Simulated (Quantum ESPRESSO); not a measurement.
# KClO2: valence-band photoemission, part 16 of 16

Wanted: projected DOS of KClO2, weighted into photoemission and X-ray emission spectra, at several levels of theory.

Quantum ESPRESSO 7.5; DFT, PBEsol, plane waves, ultrasoft GBRV pseudopotentials, scalar-relativistic (the session's first sound run).

So far. Step 13 (Other settings: self-consistent run: diagonalization = …): Against step 2 (now other solver), the free energy stays within 0.05 meV an atom, the gap on the k-mesh stays at 2.19 eV and the pressure goes from 0.117 GPa to 0.133 GPa. The two runs end at the same energy.

**16. Projected DOS and spectra: ecutrho = 320.0**

Level of this step: DFT, PBEsol, plane waves, ultrasoft GBRV pseudopotentials, scalar-relativistic; changed: ecutrho = 320.0 (Quantum ESPRESSO).

projwfc.x splits the states by atom and shell, which the spectra need, since each shell has its own cross section.

projwfc.in reads:

```
&projwfc
  prefix = 'pes'
  outdir = './tmp'
  filpdos = 'pes'
  ngauss = 0
  degauss = 0.00735
  DeltaE = 0.05
  Emin = -23.59
  Emax = 18.41
/
```

Command:

```bash
$ OMP_NUM_THREADS=1 mpirun -n 4 projwfc.x -nk 4 -in projwfc.in > projwfc.out
```

The program printed:

```text
[banner, memory and clock lines left out]
Program PROJWFC v.7.5 starts

          URL

     ./tmp/pes.save/

     IMPORTANT: XC functional enforced from input :
     Exchange-correlation= PBESOL
                           (   1   4  10   8   0   0   0)
     Any further DFT definition will be discarded
     Please, verify this is what you really want

     G-vector sticks info

     negative rho (up, down):  2.535E-02 0.000E+00

     Gaussian broadening (read from input): ngauss,degauss=   0    0.007350

     Calling projwave ....

  Problem Sizes
  natomwfc =           40
  nbnd     =           48
  nkstot   =           84
  npwx     =         4198
  nkb      =          124

     Atomic states used for projection
     (read from pseudopotential files):

     state #   1: atom   1 (K  ), wfc  1 (l=0 m= 1)
     state #   2: atom   1 (K  ), wfc  2 (l=1 m= 1)
     state #   3: atom   1 (K  ), wfc  2 (l=1 m= 2)
     state #   4: atom   1 (K  ), wfc  2 (l=1 m= 3)
     state #   5: atom   1 (K  ), wfc  3 (l=0 m= 1)
     state #   6: atom   1 (K  ), wfc  4 (l=1 m= 1)
     state #   7: atom   1 (K  ), wfc  4 (l=1 m= 2)
     state #   8: atom   1 (K  ), wfc  4 (l=1 m= 3)
     state #   9: atom   2 (K  ), wfc  1 (l=0 m= 1)
     state #  10: atom   2 (K  ), wfc  2 (l=1 m= 1)
     state #  11: atom   2 (K  ), wfc  2 (l=1 m= 2)
     state #  12: atom   2 (K  ), wfc  2 (l=1 m= 3)
     state #  13: atom   2 (K  ), wfc  3 (l=0 m= 1)
     state #  14: atom   2 (K  ), wfc  4 (l=1 m= 1)
     state #  15: atom   2 (K  ), wfc  4 (l=1 m= 2)
     state #  16: atom   2 (K  ), wfc  4 (l=1 m= 3)
     state #  17: atom   3 (Cl ), wfc  1 (l=0 m= 1)
     state #  18: atom   3 (Cl ), wfc  2 (l=1 m= 1)
     state #  19: atom   3 (Cl ), wfc  2 (l=1 m= 2)
     state #  20: atom   3 (Cl ), wfc  2 (l=1 m= 3)
     state #  21: atom   4 (Cl ), wfc  1 (l=0 m= 1)
     state #  22: atom   4 (Cl ), wfc  2 (l=1 m= 1)
     state #  23: atom   4 (Cl ), wfc  2 (l=1 m= 2)
     state #  24: atom   4 (Cl ), wfc  2 (l=1 m= 3)
     state #  25: atom   5 (O  ), wfc  1 (l=0 m= 1)
     state #  26: atom   5 (O  ), wfc  2 (l=1 m= 1)
     state #  27: atom   5 (O  ), wfc  2 (l=1 m= 2)
     state #  28: atom   5 (O  ), wfc  2 (l=1 m= 3)
     state #  29: atom   6 (O  ), wfc  1 (l=0 m= 1)
     state #  30: atom   6 (O  ), wfc  2 (l=1 m= 1)
     state #  31: atom   6 (O  ), wfc  2 (l=1 m= 2)
     state #  32: atom   6 (O  ), wfc  2 (l=1 m= 3)
     state #  33: atom   7 (O  ), wfc  1 (l=0 m= 1)
     state #  34: atom   7 (O  ), wfc  2 (l=1 m= 1)
     state #  35: atom   7 (O  ), wfc  2 (l=1 m= 2)
     state #  36: atom   7 (O  ), wfc  2 (l=1 m= 3)
     state #  37: atom   8 (O  ), wfc  1 (l=0 m= 1)
     state #  38: atom   8 (O  ), wfc  2 (l=1 m= 1)
     state #  39: atom   8 (O  ), wfc  2 (l=1 m= 2)
     state #  40: atom   8 (O  ), wfc  2 (l=1 m= 3)

 k =   0.0000000000  0.0000000000  0.0000000000
==== e(   1) =   -24.56710 eV ====
     psi = 0.488*[#   1]+0.488*[#   9]+0.012*[#   5]+0.012*[#  13]
    |psi|^2 = 1.000
==== e(   2) =   -24.53075 eV ====
     psi = 0.497*[#   1]+0.497*[#   9]
    |psi|^2 = 1.000
==== e(   3) =   -18.65281 eV ====
     psi = 0.182*[#  17]+0.182*[#  21]+0.093*[#  25]+0.093*[#  29]+0.093*[#  33]
          +0.093*[#  37]+0.060*[#   5]+0.060*[#  13]+0.020*[#  20]+0.020*[#  24]
          +0.016*[#  27]+0.016*[#  31]+0.016*[#  35]+0.016*[#  39]+0.007*[#  28]
          +0.007*[#  32]+0.007*[#  36]+0.007*[#  40]+0.002*[#   1]+0.002*[#   9]

    |psi|^2 = 0.994
==== e(   4) =   -18.63345 eV ====
     psi = 0.167*[#  17]+0.167*[#  21]+0.088*[#   6]+0.088*[#  14]+0.086*[#  25]
          +0.086*[#  29]+0.086*[#  33]+0.086*[#  37]+0.022*[#  20]+0.022*[#  24]
          +0.017*[#  27]+0.017*[#  31]+0.017*[#  35]+0.017*[#  39]+0.007*[#  28]
          +0.007*[#  32]+0.007*[#  36]+0.007*[#  40]
    |psi|^2 = 0.994
==== e(   5) =   -15.02997 eV ====
     psi = 0.189*[#  25]+0.189*[#  29]+0.189*[#  33]+0.189*[#  37]+0.097*[#  19]
          +0.097*[#  23]+0.005*[#  27]+0.005*[#  31]+0.005*[#  35]+0.005*[#  39]
          +0.005*[#  28]+0.005*[#  32]+0.005*[#  36]+0.005*[#  40]
    |psi|^2 = 0.988
==== e(   6) =   -15.02996 eV ====
     psi = 0.190*[#  25]+0.190*[#  29]+0.190*[#  33]+0.190*[#  37]+0.096*[#  19]
          +0.096*[#  23]+0.005*[#  27]+0.005*[#  31]+0.005*[#  35]+0.005*[#  39]
          +0.004*[#  28]+0.004*[#  32]+0.004*[#  36]+0.004*[#  40]
    |psi|^2 = 0.989
==== e(   7) =    -8.71543 eV ====
     psi = 0.261*[#   2]+0.261*[#  10]+0.107*[#  17]+0.107*[#  21]+0.040*[#  25]
          +0.040*[#  29]+0.040*[#  33]+0.040*[#  37]+0.012*[#   6]+0.012*[#  14]
          +0.010*[#  27]+0.010*[#  31]+0.010*[#  35]+0.010*[#  39]+0.009*[#  20]
          +0.009*[#  24]+0.004*[#  28]+0.004*[#  32]+0.004*[#  36]+0.004*[#  40]
          +0.003*[#   4]+0.003*[#  12]
    |psi|^2 = 1.000
==== e(   8) =    -8.26012 eV ====
     psi = 0.211*[#  17]+0.211*[#  21]+0.106*[#  25]+0.106*[#  29]+0.106*[#  33]
          +0.106*[#  37]+0.035*[#  20]+0.035*[#  24]+0.010*[#  27]+0.010*[#  31]
          +0.010*[#  35]+0.010*[#  39]+0.009*[#  28]+0.009*[#  32]+0.009*[#  36]
          +0.009*[#  40]+0.002*[#   5]+0.002*[#  13]
    |psi|^2 = 0.998
==== e(   9) =    -8.14286 eV ====
     psi = 0.484*[#   4]+0.484*[#  12]+0.005*[#   8]+0.005*[#  16]+0.003*[#   2]
          +0.003*[#  10]+0.003*[#  20]+0.003*[#  24]+0.002*[#  27]+0.002*[#  31]
          +0.002*[#  35]+0.002*[#  39]
    |psi|^2 = 1.000
==== e(  10) =    -8.09941 eV ====
     psi = 0.489*[#   3]+0.489*[#  11]+0.005*[#   7]+0.005*[#  15]+0.001*[#  28]
          +0.001*[#  32]+0.001*[#  36]+0.001*[#  40]+0.001*[#  27]+0.001*[#  31]
          +0.001*[#  35]+0.001*[#  39]
    |psi|^2 = 1.000
==== e(  11) =    -8.07357 eV ====
     psi = 0.479*[#   4]+0.479*[#  12]+0.012*[#   2]+0.012*[#  10]+0.009*[#   8]
          +0.009*[#  16]
    |psi|^2 = 1.000
==== e(  12) =    -8.06107 eV ====
     psi = 0.488*[#   3]+0.488*[#  11]+0.010*[#   7]+0.010*[#  15]
    |psi|^2 = 1.000
==== e(  13) =    -7.98317 eV ====
     psi = 0.470*[#   2]+0.470*[#  10]+0.013*[#   6]+0.013*[#  14]+0.012*[#   4]
          +0.012*[#  12]+0.002*[#  26]+0.002*[#  30]+0.002*[#  34]+0.002*[#  38]

    |psi|^2 = 1.000
==== e(  14) =    -7.73249 eV ====
     psi = 0.218*[#   2]+0.218*[#  10]+0.110*[#  17]+0.110*[#  21]+0.064*[#  25]
          +0.064*[#  29]+0.064*[#  33]+0.064*[#  37]+0.030*[#  20]+0.030*[#  24]
[...]
|psi|^2 = 0.999
==== e(  15) =    -3.32167 eV ====
     psi = 0.237*[#  20]+0.237*[#  24]+0.094*[#  27]+0.094*[#  31]+0.094*[#  35]
[...]
+0.001*[#   9]
    |psi|^2 = 0.993
==== e(  16) =    -3.30776 eV ====
     psi = 0.136*[#  19]+0.136*[#  23]+0.085*[#  28]+0.085*[#  32]+0.085*[#  36]
[...]
+0.001*[#  35]+0.001*[#  39]
[...]
+0.006*[#  10]
[...]
psi = 0.489*[#   3]+0.489*[#  11]+0.010*[#   7]+0.010*[#  15]
[...]
+0.001*[#  36]+0.001*[#  40]
[...]
+0.002*[#  31]+0.002*[#  35]+0.002*[#  39]
[...]
+0.046*[#  25]+0.046*[#  29]+0.046*[#  33]+0.046*[#  37]
[...]
+0.047*[#  25]+0.047*[#  29]+0.047*[#  33]+0.047*[#  37]
[...]
+0.002*[#  38]
[...]
+0.001*[#   9]
[...]
+0.001*[#   5]+0.001*[#  13]
[...]
+0.002*[#  14]
[...]
+0.001*[#   8]+0.001*[#  12]+0.001*[#  16]
[...]
psi = 0.241*[#  26]+0.241*[#  30]+0.241*[#  34]+0.241*[#  38]
[...]
+0.001*[#  26]+0.001*[#  30]+0.001*[#  34]+0.001*[#  38]
[...]
+0.004*[#   3]+0.004*[#  11]+0.003*[#  19]+0.003*[#  23]
[...]
+0.001*[#   7]+0.001*[#  11]+0.001*[#  15]
[...]
+0.151*[#  38]+0.007*[#   5]+0.007*[#  13]
[...]
+0.002*[#  15]
[...]
+0.009*[#  25]+0.009*[#  29]+0.009*[#  33]+0.009*[#  37]
[...]
+0.002*[#   1]+0.002*[#   9]
[...]
+0.002*[#  28]+0.002*[#  32]+0.002*[#  36]+0.002*[#  40]
[...]
psi = 0.002*[#   7]+0.002*[#  15]+0.002*[#  19]+0.002*[#  23]
[...]
psi = 0.007*[#   7]+0.007*[#  15]
[...]
+0.001*[#  33]+0.001*[#  37]
[...]
+0.003*[#  38]
[...]
psi = 0.002*[#  26]+0.002*[#  30]+0.002*[#  34]+0.002*[#  38]
[...]
+0.002*[#  12]
[...]
k =   0.0000000000  0.0000000000  0.2001593032
[...]
+0.001*[#  13]
[...]
psi = 0.480*[#   1]+0.480*[#   9]+0.018*[#   6]+0.018*[#  14]
[...]
+0.002*[#   1]+0.002*[#   9]
[...]
+0.001*[#   1]+0.001*[#   9]
[...]
+0.001*[#  35]+0.001*[#  39]
[...]
psi = 0.489*[#   3]+0.489*[#  11]+0.006*[#   7]+0.006*[#  15]
[...]
psi = 0.489*[#   3]+0.489*[#  11]+0.008*[#   7]+0.008*[#  15]
[...]
+0.001*[#  33]+0.001*[#  37]
[...]
psi = 0.011*[#   7]+0.011*[#  15]
[...]
psi = 0.018*[#   7]+0.018*[#  15]
[...]
psi = 0.009*[#   6]+0.009*[#  14]+0.002*[#   8]+0.002*[#  16]
[...]
k =   0.0000000000  0.0000000000 -0.3002389548
[...]
psi = 0.471*[#   1]+0.471*[#   9]+0.028*[#   6]+0.028*[#  14]
[...]
psi = 0.471*[#   1]+0.471*[#   9]+0.028*[#   6]+0.028*[#  14]
[...]
psi = 0.489*[#   3]+0.489*[#  11]+0.007*[#   7]+0.007*[#  15]
[...]
psi = 0.489*[#   3]+0.489*[#  11]+0.007*[#   7]+0.007*[#  15]
[...]
psi = 0.020*[#   7]+0.020*[#  15]
[...]
psi = 0.020*[#   7]+0.020*[#  15]
[...]
k =   0.0900958732  0.0867743664  0.0000000000
[...]
psi = 0.241*[#  26]+0.241*[#  30]+0.241*[#  34]+0.241*[#  38]
[...]
k =   0.0900958732  0.0867743664  0.1000796516
[...]
psi = 0.241*[#  26]+0.241*[#  30]+0.241*[#  34]+0.241*[#  38]
[...]
k =   0.0900958732  0.0867743664  0.2001593032
[...]
+0.001*[#  27]+0.001*[#  31]+0.001*[#  35]+0.001*[#  39]
[...]
+0.002*[#   2]+0.002*[#  10]+0.001*[#   7]+0.001*[#  15]
[...]
+0.001*[#  32]+0.001*[#  36]+0.001*[#  40]+0.001*[#   5]
[...]
[... cut ...]
#   8]+0.140*[#  16]+0.014*[#  26]
[...]
+0.001*[#  25]+0.001*[#  29]+0.001*[#  33]+0.001*[#  37]
[...]
+0.001*[#   3]+0.001*[#  11]
[...]
+0.001*[#  36]+0.001*[#  40]+0.001*[#   1]+0.001*[#   9]
[...]
+0.002*[#  34]+0.002*[#  38]+0.002*[#  18]+0.002*[#  22]
[...]
k =  -0.0000000000 -0.5206461983  0.2001593032
[...]
+0.002*[#   6]+0.002*[#  14]
[...]
+0.002*[#   5]+0.002*[#  13]
[...]
+0.005*[#  40]+0.002*[#   3]+0.002*[#  11]
[...]
+0.010*[#  36]+0.010*[#  40]+0.003*[#   5]+0.003*[#  13]
[...]
+0.001*[#  39]+0.001*[#   5]+0.001*[#  13]
[...]
+0.001*[#  31]+0.001*[#  35]+0.001*[#  39]
[...]
+0.012*[#  15]
[...]
+0.001*[#   1]+0.001*[#   9]
[...]
+0.001*[#  25]+0.001*[#  29]+0.001*[#  33]+0.001*[#  37]
[...]
+0.001*[#  33]+0.001*[#  37]
[...]
+0.014*[#  15]+0.004*[#   3]+0.004*[#  11]
[...]
+0.005*[#  15]+0.002*[#   3]+0.002*[#  11]
[...]
+0.001*[#  37]
[...]
+0.001*[#  29]+0.001*[#  33]+0.001*[#  37]
[...]
+0.001*[#   4]+0.001*[#  12]
[...]
+0.001*[#   4]+0.001*[#  12]
[...]
+0.007*[#  39]
[...]
+0.001*[#  38]
[...]
+0.008*[#  39]
[...]
+0.001*[#  38]
[...]
==== e(  34) =    11.27403 eV ====
     psi = 0.122*[#   8]+0.122*[#  16]+0.040*[#   5]+0.040*[#  13]+0.007*[#  17]
[...]
+0.001*[#  37]+0.001*[#  20]+0.001*[#  24]
    |psi|^2 = 0.409
==== e(  35) =    11.85236 eV ====
     psi = 0.088*[#   5]+0.088*[#  13]+0.068*[#   6]+0.068*[#  14]+0.018*[#   8]
[...]
+0.002*[#  38]
    |psi|^2 = 0.415
==== e(  36) =    12.07452 eV ====
     psi = 0.171*[#   5]+0.171*[#  13]+0.067*[#   8]+0.067*[#  16]+0.014*[#   6]
[...]
|psi|^2 = 0.618
==== e(  37) =    12.41568 eV ====
     psi = 0.091*[#   8]+0.091*[#  16]+0.055*[#   5]+0.055*[#  13]+0.019*[#   6]
[...]
+0.002*[#  30]+0.002*[#  34]+0.002*[#  38]
    |psi|^2 = 0.453
==== e(  38) =    12.93912 eV ====
     psi = 0.146*[#   6]+0.146*[#  14]+0.007*[#   1]+0.007*[#   9]+0.003*[#  28]
[...]
+0.001*[#  33]+0.001*[#  37]
    |psi|^2 = 0.349
==== e(  39) =    12.99804 eV ====
     psi = 0.161*[#   7]+0.161*[#  15]+0.020*[#  19]+0.020*[#  23]+0.006*[#  28]
          +0.006*[#  32]+0.006*[#  36]+0.006*[#  40]+0.005*[#  27]+0.005*[#  31]
          +0.005*[#  35]+0.005*[#  39]+0.002*[#  25]+0.002*[#  29]+0.002*[#  33]
          +0.002*[#  37]+0.001*[#  26]+0.001*[#  30]+0.001*[#  34]+0.001*[#  38]

    |psi|^2 = 0.416
==== e(  40) =    13.18715 eV ====
     psi = 0.215*[#   7]+0.215*[#  15]+0.011*[#  19]+0.011*[#  23]+0.005*[#  27]
          +0.005*[#  31]+0.005*[#  35]+0.005*[#  39]+0.004*[#  26]+0.004*[#  30]
          +0.004*[#  34]+0.004*[#  38]+0.003*[#  28]+0.003*[#  32]+0.003*[#  36]
          +0.003*[#  40]+0.002*[#  25]+0.002*[#  29]+0.002*[#  33]+0.002*[#  37]

    |psi|^2 = 0.505
==== e(  41) =    13.52514 eV ====
     psi = 0.073*[#   7]+0.073*[#  15]+0.003*[#  19]+0.003*[#  23]+0.003*[#  27]
          +0.003*[#  31]+0.003*[#  35]+0.003*[#  39]+0.002*[#  26]+0.002*[#  30]
          +0.002*[#  34]+0.002*[#  38]+0.001*[#  25]+0.001*[#  29]+0.001*[#  33]
          +0.001*[#  37]
    |psi|^2 = 0.182
==== e(  42) =    13.59380
```

Run time: 3 s. Hardware: 4 MPI ranks of Arm Neoverse V1, shared host; 12 s of CPU time.

The gap from the DOS mesh moves by 0.00 eV at most against the base run, so this change doesn't matter for them.

**17. What came out**

```json
{"least gap on the mesh and the path": "2.19 eV", "strongest listed peak within 13 eV of the zero, at 1486.7 eV": "12.8 eV binding, mostly K 3p", "strongest listed peak within 13 eV of the zero, at 21.2 eV": "3.2 eV binding, mostly O 2p", "PBEsol": "gap 2.19 eV, highest Al Kα peak within 13 eV at 12.8 eV (K 3p)", "LDA": "gap 2.11 eV, highest Al Kα peak within 13 eV at 12.8 eV (K 3p)", "coarse-dos": "gap 2.19 eV on a coarse mesh, an upper bound, highest Al Kα peak within 13 eV at 12.9 eV (K 3p)", "other settings": "gap 2.19 eV, highest Al Kα peak within 13 eV at 12.8 eV (K 3p)"}
```

**Reading.** KClO2 is an insulator or semiconductor at the base level (gap 2.19 eV), and its valence spectrum changes with photon energy as the shells' cross sections do. At 21.2 eV the valence spectrum has its highest listed peaks within 10.8 eV at 0.6 eV (O 2p), 3.2 eV (O 2p), 7.0 eV (Cl 3p) and 8.0 eV (Cl 3p). At 1486.7 eV the valence spectrum has its highest listed peak within 13 eV at 12.8 eV (K 3p). The shell named is the one with most of the intensity, cross sections included, not always the one with most states there. In the main run, from 1486.7 eV towards hard X-rays the Cl 3s share grows by 26 points, as its cross section falls more slowly with photon energy than those of the shells it gains on. With LDA, the gap moves from 2.19 to 2.11 eV. With LDA, the gap on the path moves from 2.19 to 2.11 eV. With coarser mesh for the DOS, the gap stays within 0.02 eV. At 21.2 eV the area is led by O 2p (64 %), at 8047.8 eV by Cl 3s (46 %), a shell that the model's window at 21.2 eV leaves out. These are Kohn–Sham levels; self-energy shifts and satellites are missing. Each run has its own recipe for the spectra (widths, photon energies, in some runs the light), so peak heights and places can differ between runs for that reason too. Semilocal Kohn–Sham gaps are too small as a rule.

[Logs are printed without paths, hosts, clocks, repeated set-up lines and the standing remarks that a program may print on its own settings, such as how far it seeks lower states.]

[Hosts, paths, dates, database ids (printed as entryN), source tags and the programs' standing remarks are cut or masked in the printed files.]

[Maps of the electrostatic potential energy from the unnamed code leave out the sawtooth potential of an applied field or a dipole correction, so their vacuum need not be flat; work functions include it.]

[Peak lists hold at most the 14 tallest peaks of each spectrum; further lines can be left out.]
